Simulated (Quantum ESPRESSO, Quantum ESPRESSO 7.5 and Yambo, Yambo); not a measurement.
## CsI (Pm-3m): Bethe-Salpeter spectra with Yambo

Wanted: excitons and ε₂ of CsI (Pm-3m), with cost.

Calculated with Quantum ESPRESSO 7.5 and Yambo 5.3.0; PBE and many-body steps on it, plane waves.

## 1. The starting structure

The structure is cubic, space group Pm-3m (No. 221). Conventional cell: a = 4.567 Å, b = 4.567 Å, c = 4.567 Å, α = 90.00°, β = 90.00°, γ = 90.00°. Nearest to Cs lie 8 I at 3.95 Å. I has 8 Cs at 3.95 Å nearest. Farther neighbours and most contacts between anions are not listed.

The cell and positions come from the Crystallography Open Database and are kept as given unless a step says otherwise. Spin-orbit coupling is left out unless a step names it.

## 2. Empty states on the mesh, 4×4×4 mesh, 157 bands

This step: Quantum ESPRESSO 7.5; DFT, PBE, plane waves, norm-conserving pseudopotentials.

The sums over transitions need many empty states on a uniform mesh; this step solves for them.

pw.in reads:

```
&control
  calculation = 'nscf'
  prefix = 'x'
  outdir = 'o'
  pseudo_dir = 'pseudo'
/
&system
  ibrav = 0
  nat = 2
  ntyp = 2
  ecutwfc = 76.0
  nbnd = 157
  force_symmorphic = .true.
/
&electrons
  conv_thr = 1e-9
  electron_maxstep = 80
  diago_full_acc = .true.
  diago_thr_init = 5e-6
/
ATOMIC_SPECIES
  Cs 132.91 Cs.upf
  I 126.9 I.upf
CELL_PARAMETERS angstrom
  4.5667000000 0.0000000000 0.0000000000
  0.0000000000 4.5667000000 0.0000000000
  0.0000000000 0.0000000000 4.5667000000
ATOMIC_POSITIONS crystal
  Cs 0.0000000000 0.0000000000 0.0000000000
  I 0.5000000000 0.5000000000 0.5000000000
K_POINTS automatic
  4 4 4 0 0 0
```

Started as:

```bash
> OMP_NUM_THREADS=1 mpirun -n 4 pw.x -nk 4 -in pw.in > pw.out
```

The log of the run:

```text
Program PWSCF v.7.5 starts

     This program is part of the open-source Quantum ESPRESSO suite
     for quantum simulation of materials; please cite
         "P. Giannozzi et al., J. Phys.:Condens. Matter 21 395502 (2009);
         "P. Giannozzi et al., J. Phys.:Condens. Matter 29 465901 (2017);
         "P. Giannozzi et al., J. Chem. Phys. 152 154105 (2020);
     in publications or presentations arising from this work. More details at

     Atomic positions and unit cell read from directory:
     o/x.save/

     Message from routine setup:
[...]
38.3749  38.5163  39.2153  39.4885  40.0051  40.0051  40.6672  40.6672
     [... 8 further rows ...]
    70.7930  70.7930  70.8370  71.1224  71.4341  71.8787  72.2008  72.2330
    72.3418  72.3418  72.6305  72.6305  72.9211

          k = 0.0000 0.2500 0.2500 (  7179 PWs)   bands (ev):

     [... further k-points ...]

     highest occupied, lowest unoccupied level (ev):     4.5003    8.3877

     XML data file, pseudopotentials, collected wavefunctions

=------------------------------------------------------------------------------=
   JOB DONE.
=------------------------------------------------------------------------------=
```

Wall time 37 s (4 MPI ranks of Arm Neoverse V1, shared host); peak memory 0.6 GiB.

This step gave:

```yaml
gap: 3.887 eV
k_of_the_valence_top: 0, -0.5, -0.5
k_of_the_conduction_bottom: 0, 0, 0
least_direct_gap: 3.973 eV
k_points_computed: 10
lowest_point_of_the_top_converged_band_above_the_valence_top: 62.4554 eV
```

On this mesh the gap is 3.887 eV.

The density comes from a self-consistent run that is not shown.

## 3. Conversion and set-up

This step: Yambo 5.3.0; conversion and set-up on PBE, plane waves, norm-conserving pseudopotentials.

The states are converted to the many-body program's format and the q mesh is built.

Started as:

```bash
> (cd o/x.save; p2y > p2y.log; mv SAVE ../..); yambo > setup.log
```

The log of the run:

```text
 Yambo, version 5.3.0

 [02] CORE Variables Setup
 =========================

  [02.01] Unit cells
  ==================

  Cell kind             :  CUB
  Atoms in the cell     :  Cs  I
  number of Cs atoms    :  1
  number of I  atoms    :  1

  List of atomic masses
  Mass of Cs    :  132.9100
  Mass of I     :  126.9000

  List of atomic coordinates    : [cc]
  Cs1       :  0.000000  0.000000  0.000000  order 1
  I1       :  4.314906  4.314906  4.314906  order 2

  Alat factors          :  8.629812  8.629812  8.629812 [a.u.]
  Direct lattice volume :  642.6937 [a.u.]
[...]
IBZ Q-points                                      :  10
 BZ  Q-points                                      :   64

 K/Q-points units:
 rlu = crystal or reduced units; cc = cartesian coordinates; iku = interal k-units

 Q [ 1]         [rlu]:  0.000000  0.000000  0.000000
 Q [ 2]         [rlu]:  0.000000  0.000000  0.250000
 Q [ 3]         [rlu]:  0.000000  0.000000 -0.500000
[...]
Q [ 8]         [rlu]:  0.250000  0.250000 -0.500000
 Q [ 9]         [rlu]:  0.250000 -0.500000 -0.500000
 Q [10]         [rlu]: -0.500000 -0.500000 -0.500000

  [03.01] X indexes
  =================

   [03.01.01] Sigma indexes
   ========================

 [06] Game Over & Game summary
```

## 4. Screening and self-energy, 4×4×4 mesh, 157 bands, screening to 149.7 eV

G0W0 replaces the xc potential by the self-energy, built once from these orbitals. Only a window of levels is corrected, while the sums run over the empty bands that the input names.

This step: G0W0 on PBE, plane waves, norm-conserving pseudopotentials.

gw1.in reads:

```
HF_and_locXC
gw0
dyson
ppa
em1d
rim_cut
RandQpts= 1000000
RandGvec= 1 RL
EXXRLvcs= 76 Ry
VXCRLvcs= 304 Ry
Chimod= "HARTREE"
% BndsRnXp
 1 | 157 |
%
NGsBlkXp= 11 Ry
% LongDrXp
 1 | 1 | 1 |
%
% GbndRnge
 1 | 157 |
%
DysSolver= "n"
ExtendOut
PPAPntXp= 27.21138 eV
% QPkrange
 6 | 6 | 16 | 19 |
 1 | 1 | 16 | 19 |
%
```

Started as:

```bash
> OMP_NUM_THREADS=1 mpirun -n 4 yambo -F gw1.in -J gw1 -C gw1 > gw1.log
```

The log of the run:

```text
 Yambo, version 5.3.0

 [02] CORE Variables Setup
 =========================

  [... cell, symmetries and grids as in the set-up ...]

  [02.05] Energies & Occupations
  ==============================

  [X] === General ===
  [X] Electronic Temperature                        :  0.000000  0.000000 [eV K]
  [X] Bosonic    Temperature                        :  0.000000  0.000000 [eV K]
  [X] Finite Temperature mode                       : no
  [X] El. density                                   :  0.35700E+24 [cm-3]
[...]
QP @ state[ 1 ] b range                          :  16  19
   QP @ state[ 2 ] K range                          :   6   6
   QP @ state[ 2 ] b range                          :  16  19
   GF energies kind                                 : Perdew, Burke & Ernzerhof(X)+Perdew, Burke & Ernzerhof(C)
   GF WF`s kind                                     : Perdew, Burke & Ernzerhof(X)+Perdew, Burke & Ernzerhof(C)
   Xs energies kind                                 : Perdew, Burke & Ernzerhof(X)+Perdew, Burke & Ernzerhof(C)
   Xs WF`s kind                                     : Perdew, Burke & Ernzerhof(X)+Perdew, Burke & Ernzerhof(C)

 [11] Game Over & Game summary
```

Numbers from this step:

```yaml
g0w0_gap_on_the_points_computed: 5.649 eV
starting_gap_on_the_mesh: 3.887 eV
k_of_the_valence_top: 0, -0.5, -0.5
k_of_the_conduction_bottom: 0, 0, 0
least_direct_g0w0_gap_on_the_computed_points: 5.750 eV
```

The gap on the mesh goes from 3.89 eV to 5.65 eV, a correction of +1.76 eV.

The gap opens by 1.762 eV; the next steps shift the empty bands rigidly by 1.777 eV, the correction at the start's least direct gap. The exciton steps add spin-orbit coupling, which this shift does not hold.

## 5. Empty states on the mesh, 4×4×4 mesh, 70 bands

This step: Quantum ESPRESSO 7.5; DFT, PBE with spin-orbit coupling, plane waves, norm-conserving pseudopotentials.

Changes to pw.in since step 2:

```diff
@@ -11,4 +11,6 @@
   ecutwfc = 76.0
-  nbnd = 157
+  nbnd = 70
   force_symmorphic = .true.
+  noncolin = .true.
+  lspinorb = .true.
 /
```

Started as:

```bash
> OMP_NUM_THREADS=1 mpirun -n 4 pw.x -nk 4 -in pw.in > pw.out
```

The log of the run:

```text
[banner, memory and clock lines left out]
Program PWSCF v.7.5 starts

     Atomic positions and unit cell read from directory:
     o/x.save/

     Message from routine setup:
     using ibrav=0 with symmetry is DISCOURAGED, use correct ibrav instead

     G-vector sticks info

     bravais-lattice index     =            0
     lattice parameter (alat)  =       8.6298  a.u.
     unit-cell volume          =     642.6937 (a.u.)^3
     number of atoms/cell      =            2
     number of atomic types    =            2
     number of electrons       =        26.00
[...]
k = 0.0000 0.0000 0.2500 (  7156 PWs)   bands (ev):

[...]
21.2205  21.2205  21.5099  21.5099  21.9599  21.9610

          k = 0.0000 0.0000-0.5000 (  7224 PWs)   bands (ev):

[...]
15.5859  15.5859  18.5254  18.5254  18.5391  18.5391  18.7249  18.7249
    18.7385  18.7385  19.6061  19.6061  19.9555  19.9555  19.9819  19.9819
    20.6412  20.6412  21.4134  21.4134  21.4450  21.4450

          k = 0.0000 0.2500 0.2500 (  7179 PWs)   bands (ev):

     [... further k-points ...]

     highest occupied, lowest unoccupied level (ev):     4.3906    8.0301

     XML data file, pseudopotentials, collected wavefunctions
```

It took 37 s on 4 MPI ranks; peak memory 0.63 GiB.

This step gave:

* gap: 3.640 eV
* k of the valence top: 0, 0, 0
* k of the conduction bottom: 0, 0, 0
* least direct gap: 3.640 eV
* k points computed: 10
* lowest point of the top converged band, above the valence top: 16.52 eV

On this mesh the gap is 3.640 eV.

The density comes from a self-consistent run that is not shown, made with spin-orbit coupling and fully relativistic files.

## 6. Conversion and set-up

This step: Yambo 5.3.0; conversion and set-up on PBE with spin-orbit coupling, plane waves, norm-conserving pseudopotentials.

Started as:

```bash
> (cd o/x.save; p2y > p2y.log; mv SAVE ../..); yambo > setup.log
```

The log of the run:

```text
 Yambo, version 5.3.0

 [02] CORE Variables Setup
 =========================

  [02.01] Unit cells
  ==================

  Cell kind             :  CUB
  Atoms in the cell     :  Cs  I
  number of Cs atoms    :  1
  number of I  atoms    :  1

  List of atomic masses
  Mass of Cs    :  132.9100
  Mass of I     :  126.9000

  List of atomic coordinates    : [cc]
  Cs1       :  0.000000  0.000000  0.000000  order 1
  I1       :  4.314906  4.314906  4.314906  order 2

  Alat factors          :  8.629812  8.629812  8.629812 [a.u.]
  Direct lattice volume :  642.6937 [a.u.]
[...]
IBZ Q-points                                      :  10
 BZ  Q-points                                      :   64

 K/Q-points units:
 rlu = crystal or reduced units; cc = cartesian coordinates; iku = interal k-units

 Q [ 1]         [rlu]:  0.000000  0.000000  0.000000
 Q [ 2]         [rlu]:  0.000000  0.000000  0.250000
 Q [ 3]         [rlu]:  0.000000  0.000000 -0.500000
[...]
Q [ 8]         [rlu]:  0.250000  0.250000 -0.500000
 Q [ 9]         [rlu]:  0.250000 -0.500000 -0.500000
 Q [10]         [rlu]: -0.500000 -0.500000 -0.500000

  [03.01] X indexes
  =================

   [03.01.01] Sigma indexes
   ========================

 [06] Game Over & Game summary
```

(Continued in part 2 of 3.)

[Paths, hosts, dates, memory and timing lines, banners, echoed tables and standing remarks are left out of the program output.]

[Logs are printed without paths, hosts, clocks, repeated set-up lines and the standing remarks that a program may print on its own settings, such as how far it seeks lower states.]

[Runs of the session that timed out or met a known fault of the program may be left out.]

[Hosts, paths, dates, database ids (printed as entryN), source tags and the programs' standing remarks are cut or masked in the printed files.]
